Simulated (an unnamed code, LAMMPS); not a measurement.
**A ladder of settings on aqueous K+ and SO4 2-, 1.1 mol of salt per kg of water at 280 K (154 atoms)**

One fixed geometry of aqueous K+ and SO4 2-, 1.1 mol of salt per kg of water at 280 K (154 atoms) is solved on a ladder of settings. A setting counts as converged where the r.m.s. difference of forces stays under 1 % of the r.m.s. force.

Program: the unnamed code. Level of theory: Kohn-Sham DFT, PBE+D4, PAW (set soft_2), plane waves. Results are calculated unless marked as measured.

Report form: the programs' logs are mostly left out.

## (1) Starting point

The cell holds 154 atoms: 53 O, 1 S, 98 H and 2 K. Its edges and angles: a = 11.520 Å, b = 11.520 Å, c = 11.520 Å, α = 90.0°, β = 90.0°, γ = 90.0°. 49 H2O, 2 K+, 1 SO4 2- placed at random, at 1.15 g/cm³; overlaps pushed apart, then 10 ps at 420 K with Joung-Cheatham ions (J. Phys. Chem. B 112, 9020 (2008)); MMFF94 bonds, angles, torsions, charges and radii (Halgren, J. Comput. Chem. 17, 490 (1996)) in harmonic and 12-6 forms; SPC/E water (Berendsen, Grigera and Straatsma, J. Phys. Chem. 91, 6269 (1987)); charges of ions scaled by 0.85. Snapshot after 20 ps at 280 K and fixed volume.

Before any run, some limits are plain. The network of contacts between molecules at the start is that of the classical potential that made the cell, and needn't be the one that DFT or experiment would give. The concentration wasn't checked against solubility and may exceed it. The density was typed from a rule of thumb and may lie off the real one at this temperature. Sampling is at Γ alone, for a cell whose shortest periodic width is 12 Å.

## (2) Making the structure

A classical potential makes the cell, at a small fraction of what the same run would cost in DFT.

This step: classical MD, Joung-Cheatham ions (J. Phys. Chem. B 112, 9020 (2008)); MMFF94 bonds, angles, torsions, charges and radii (Halgren, J. Comput. Chem. 17, 490 (1996)) in harmonic and 12-6 forms; SPC/E water (Berendsen, Grigera and Straatsma, J. Phys. Chem. 91, 6269 (1987)); charges of ions scaled by 0.85 (LAMMPS 22 Jul 2025 - Update 4).

Contents of in.lmp:

```
# aqueous K+ and SO4 2-, 1.1 mol of salt per kg of water
units real
atom_style full
boundary p p p
bond_style harmonic
angle_style harmonic
dihedral_style opls
improper_style harmonic
special_bonds lj 0 0 0.5 coul 0 0 0.75
read_data data.lmp
neigh_modify delay 0 every 1 check yes one 4000
comm_modify cutoff 12.0
timestep 0.5
thermo_style custom step time temp pe press density
thermo_modify norm yes
# push overlapping molecules apart
pair_style soft 2.6
pair_coeff * * 0.0
variable a equal ramp(1,60)
fix ad all adapt 1 pair soft a * * v_a
velocity all create 420 370922 mom yes dist gaussian
fix lim all nve/limit 0.03
fix lan all langevin 420 420 50 370923 zero yes
thermo 1000
run 3000 post no
unfix ad
pair_style lj/cut/coul/long 9.0
pair_modify mix arithmetic tail yes
pair_coeff 1 1 0.0763 3.0960   # O
pair_coeff 2 2 0.2681 3.4180   # S
pair_coeff 3 3 0.1553 3.1660   # O
pair_coeff 4 4 0.0000 1.0000   # H
pair_coeff 5 5 0.4297 2.8384   # K
kspace_style pppm 1.0e-4
# [... 18 lines left out ...]
compute msd all msd com yes
thermo 5000
fix md all nvt temp 280 280 100
run 20000 post no
print "== T280: mean square displacement over the hold $(c_msd[4]:%.2f) A^2"
unfix md
uncompute msd
write_dump all custom T280.dump id type xs ys zs modify sort id
```

On the command line:

```console
> lmp -in in.lmp -log none -nocite
```

The input also reads data.lmp (atoms, bonds and types; not printed here).

## (3) Plane-wave single point

The first run fixes the reference, at a cutoff of 420 eV.

Contents of input.yaml:

```yaml
crystal:
  lattice:
    - [11.52017, 0.0, 0.0]
    - [0.0, 11.52017, 0.0]
    - [0.0, 0.0, 11.52017]
  atoms:
    - { symbol: O, position: [0.53146, 0.91831, 0.63013] }
    - { symbol: S, position: [0.55116, 0.79439, 0.63508] }
    - { symbol: O, position: [0.47832, 0.73592, 0.71884] }
    - { symbol: O, position: [0.5392, 0.74596, 0.5199] }
    - { symbol: O, position: [0.67172, 0.78219, 0.66538] }
    - { symbol: O, position: [0.88647, 0.79741, 0.69532] }
    - { symbol: H, position: [0.80054, 0.79423, 0.70716] }
    - { symbol: H, position: [0.90649, 0.76152, 0.61886] }
    - { symbol: O, position: [0.91185, 0.12304, 0.85143] }
    - { symbol: H, position: [0.83, 0.11423, 0.8239] }
    - { symbol: H, position: [0.94756, 0.04458, 0.86158] }
    - { symbol: O, position: [0.16263, 0.81039, 0.57315] }
    - { symbol: H, position: [0.14794, 0.7383, 0.6192] }
    - { symbol: H, position: [0.14522, 0.87999, 0.62202] }
    - { symbol: O, position: [0.2167, 0.47701, 0.32933] }
    - { symbol: H, position: [0.2204, 0.50075, 0.41275] }
    - { symbol: H, position: [0.14129, 0.50308, 0.29515] }
    - { symbol: O, position: [0.3413, 0.41038, 0.91314] }
    - { symbol: H, position: [0.37572, 0.45429, 0.84664] }
    - { symbol: H, position: [0.39725, 0.40982, 0.9795] }
    - { symbol: O, position: [0.50966, 0.19402, 0.50276] }
    - { symbol: H, position: [0.55072, 0.23475, 0.43803] }
    - { symbol: H, position: [0.54433, 0.21799, 0.57864] }
    - { symbol: O, position: [0.35108, 0.55401, 0.54558] }
    - { symbol: H, position: [0.40361, 0.52153, 0.48458] }
    - { symbol: H, position: [0.39443, 0.61239, 0.59299] }
    - { symbol: O, position: [0.38622, 0.94112, 0.05274] }
    - { symbol: H, position: [0.36274, 0.87315, 0.00413] }
    - { symbol: H, position: [0.39562, 0.01102, 0.00213] }
    - { symbol: O, position: [0.95259, 0.06153, 0.41866] }
    - { symbol: H, position: [0.01745, 0.00497, 0.42999] }
    - { symbol: H, position: [0.88208, 0.03355, 0.46086] }
    [... 116 atom lines left out ...]
    - { symbol: H, position: [0.92286, 0.42383, 0.90092] }
    - { symbol: O, position: [0.14818, 0.58859, 0.67902] }
    - { symbol: H, position: [0.22126, 0.55433, 0.64709] }
    - { symbol: H, position: [0.14231, 0.57046, 0.7637] }
    - { symbol: K, position: [0.02828, 0.27163, 0.55002] }
    - { symbol: K, position: [0.59116, 0.94157, 0.40956] }
kpoints:
  mp_grid: { grid: [1, 1, 1] }
hamiltonian:
  xc: pbe
  dispersion: d4
scf:
  occupations: { method: gaussian, width: 0.05 }
output:
  forces: true
  stress: true
  populations: true
  dos:
    method: { smearing: { sigma: 0.1 } }
    de: 0.1
    projected: { site_lists: { H: [H], K: [K], O: [O], S: [S] } }
  eigenvalues: true
  write_density: true
  write_potential: true
  volumetric_format: npy
  elf: true
```

On the command line:

```console
> dft run input.yaml --threads 4 --pin off --max-ram 8192MiB --backend cpu --events-out ev --progress --plain --runs-dir out
```

Wall time 24 s (4 threads of Arm Neoverse V2, shared host); peak memory 1.9 GiB.

The program notes that the dispersion model switches parameters near this geometry and the exchange-correlation potential is rough where the density is thin.

Read from the output:

| Property | Result |
| --- | --- |
| free energy | -35633.8309 eV |
| free energy per atom | -231.3885 eV/atom |
| SCF cycles | 9 |
| pressure | -1.699 GPa |
| r.m.s. force component | 0.5782 eV/Å |
| longest force | 3.275 eV/Å |
| Fermi energy | 0.4437 eV |
| gap (highest filled to lowest empty level) | 3.989 eV |
| spilling of the projection | 0.0112 |

The r.m.s. force component of 0.58 eV/Å and the pressure of -1.7 GPa set the scale for the differences below.

## (4) Functional revPBE+D4

This functional strengthens the gradient correction of exchange, which tends to weaken binding against PBE. Besides, the parameters of the dispersion term change with the functional.

This step: Kohn-Sham DFT, revPBE+D4, PAW (set soft_2), plane waves (unnamed code).

input.yaml: that of step 3 with these lines changed.

```diff
@@ -10,3 +10,3 @@
 hamiltonian:
-  xc: pbe
+  xc: revpbe
   dispersion: d4
@@ -23,5 +23 @@
   eigenvalues: true
-  write_density: true
-  write_potential: true
-  volumetric_format: npy
-  elf: true
```

It took 23 s on 4 threads; peak memory 1.9 GiB; 87 s of CPU time.

Forces differ from the reference by 57 meV/Å r.m.s., 9.8 % of their size; the pressure by +0.15 GPa and the gap by +0.23 eV. The program warns that the dispersion model switches parameters near this geometry, so part of the change in forces and pressure may be an artefact.

## (5) Support functions low

With localised support functions most steps grow linearly with size, though the diagonalisation grows faster unless the density matrix is cut; this run measures error and cost at this size.

This step: Kohn-Sham DFT, PBE+D4, PAW (set soft_2), localised support functions (low) (unnamed code).

input.yaml: that of step 4 with these lines changed.

```diff
@@ -10,3 +10,3 @@
 hamiltonian:
-  xc: revpbe
+  xc: pbe
   dispersion: d4
@@ -14,2 +14,4 @@
   occupations: { method: gaussian, width: 0.05 }
+  eigensolver: { kind: { support_functions: { accuracy: low } } }
+  max_iter: 150
 output:
```

It took 2.3 min on 4 threads; peak memory 3.6 GiB.

The program notes that the band table was not solved further than the SCF left it and it switched symmetry off.

Keys that differ from the reference: support_functions.accuracy = "low" and scf.max_iter = 150.

Forces differ from the reference by 12 meV/Å r.m.s., 2.2 % of their size, over a tolerance of 1 %; the energy by -5.9 meV/atom and the pressure by -0.077 GPa. It took 2.3 min and 11 cycles; the reference's time can't be set against it, since the two runs asked for unlike analyses.

## (6) Functional BLYP+D4

BLYP pairs Becke exchange with LYP correlation, a common choice for molecules and liquids; it tends to underbind solids.

This step: Kohn-Sham DFT, BLYP+D4, PAW (set soft_2), plane waves (unnamed code).

input.yaml, the sections that differ from step 5:

```yaml
hamiltonian:
  xc: blyp
  dispersion: d4
scf:
  occupations: { method: gaussian, width: 0.05 }
output:
  forces: true
  stress: true
  populations: intrinsic
  dos:
    method: { smearing: { sigma: 0.15 } }
    de: 0.1
    projected: { site_lists: { H: [H], K: [K], O: [O], S: [S] } }
  eigenvalues: true
# crystal, kpoints: as in step 5
```

The job ended after 2.8 min (4 threads; peak memory 1.9 GiB).

Residual by cycle:

cycle, log10 residual and a bar from the least value:
```
        1        2.9 ######################
        3        3.3 ##############################
        4        3.0 #########################
        6        2.4 #########
        8        2.0 
        9        2.1 ##
       11        2.9 ####################
       12        3.1 ##########################
       14        3.0 #########################
       16        2.9 #####################
       17        3.1 ###########################
       19        2.8 ###################
```

The run was cut off at its time limit.

After 19 cycles the residual stands at 624.

The program's message: “Error: SIGTERM received: cancelled by the caller after 19 completed SCF iterations”

The SCF had stalled; other mixing or a wider smearing would be the next things to try.

## (7) Cutoff 500 eV

A higher cutoff tests whether the basis of the reference is converged. It goes from 420 to 500 eV.

This step: Kohn-Sham DFT, PBE+D4, PAW (set soft_2), plane waves (unnamed code).

input.yaml, the sections that differ from step 6:

```yaml
hamiltonian:
  xc: pbe
  dispersion: d4
output:
  forces: true
  stress: true
  populations: true
  dos:
    method: { smearing: { sigma: 0.08 } }
    de: 0.1
    projected: { site_lists: { H: [H], K: [K], O: [O], S: [S] } }
  eigenvalues: true
basis:
  ecutwfc: "500 eV"
# crystal, kpoints, scf: as in step 6
```

Elapsed: 29 s, on 4 threads; peak memory 2.4 GiB.

Forces differ from the reference by 5.8 meV/Å r.m.s., 1.0 % of their size, over a tolerance of 1 %; the energy by -3.9 meV/atom and the pressure by -0.032 GPa. This is the tighter run, so the reference isn't converged in this setting (nor is this run shown to be).

## (8) Support functions medium

With localised support functions most steps grow linearly with size, though the diagonalisation grows faster unless the density matrix is cut; this run measures error and cost at this size. Besides, the program derives a nominal cutoff of 464 eV for this run, against the reference's 420.

This step: Kohn-Sham DFT, PBE+D4, PAW (set soft_2), localised support functions (medium) (unnamed code).

input.yaml, the sections that differ from step 7:

```yaml
scf:
  occupations: { method: gaussian, width: 0.05 }
  eigensolver: { kind: { support_functions: { accuracy: medium } } }
  max_iter: 150
output:
  forces: true
  stress: true
  populations: true
  dos:
    method: { smearing: { sigma: 0.1 } }
    de: 0.1
    projected: { site_lists: { H: [H], K: [K], O: [O], S: [S] } }
  eigenvalues: true
# crystal, kpoints, hamiltonian: as in step 7
# basis: removed
```

Run time: 2.5 min. Hardware: 4 threads; peak memory 3.7 GiB; 9.9 min of CPU time.

Keys that differ from the reference: support_functions.accuracy = "medium" and scf.max_iter = 150.

Forces differ from the reference by 12 meV/Å r.m.s., 2.1 % of their size, over a tolerance of 1 %; the energy by -5.9 meV/atom and the pressure by -0.077 GPa. It took 2.5 min and 12 cycles; the reference's time can't be set against it, since the two runs asked for unlike analyses.

## (9) Cutoff 250 eV

The basis is cut, and this run measures the price in accuracy. It goes from 420 to 250 eV.

This step: Kohn-Sham DFT, PBE+D4, PAW (set soft_2), plane waves (unnamed code).

input.yaml: that of step 8 with these lines changed.

```diff
@@ -14,4 +14,2 @@
   occupations: { method: gaussian, width: 0.05 }
-  eigensolver: { kind: { support_functions: { accuracy: medium } } }
-  max_iter: 150
 output:
@@ -25 +23,3 @@
   eigenvalues: true
+basis:
+  ecutwfc: "250 eV"
```

Run time: 15 s. Hardware: 4 threads; peak memory 1 GiB.

The program notes that the cutoff lies under the one recommended for these potentials.

Forces differ from the reference by 151 meV/Å r.m.s., 26 % of their size, far over a tolerance of 1 %; the energy by +723 meV/atom, the pressure by -1.3 GPa and the gap by -0.17 eV. The setting is coarser than the default on purpose.

## (10) Dispersion D3(BJ)

One dispersion term is swapped for another; the reference holds D4. Such a term doesn't depend on the density, so the levels stay.

This step: Kohn-Sham DFT, PBE+D3(BJ), PAW (set soft_2), plane waves (unnamed code).

input.yaml, the sections that differ from step 9:

```yaml
hamiltonian:
  xc: pbe
  dispersion: d3bj
output:
  forces: true
  stress: true
  populations: intrinsic
  dos:
    method: { smearing: { sigma: 0.08 } }
    de: 0.1
    projected: { site_lists: { H: [H], K: [K], O: [O], S: [S] } }
  eigenvalues: true
# crystal, kpoints, scf: as in step 9
# basis: removed
```

Elapsed: 21 s, on 4 threads; peak memory 1.9 GiB; 79 s of CPU time.

Forces differ from the reference by 5.8 meV/Å r.m.s., 1.0 % of their size; the pressure by -0.060 GPa.

(Part 1 of 3 ends here.)

[Logs are printed without paths, hosts, clocks, repeated set-up lines and the standing remarks that a program may print on its own settings, such as how far it seeks lower states.]

[Hosts, paths, dates, database ids (printed as entryN), source tags and the programs' standing remarks are cut or masked in the printed files.]

[The MMFF94 radii named for the starting cell were scaled by 0.96; in molecules described by MMFF94, hydrogen bound to N, O or S took a small fixed 12-6 site in their place.]
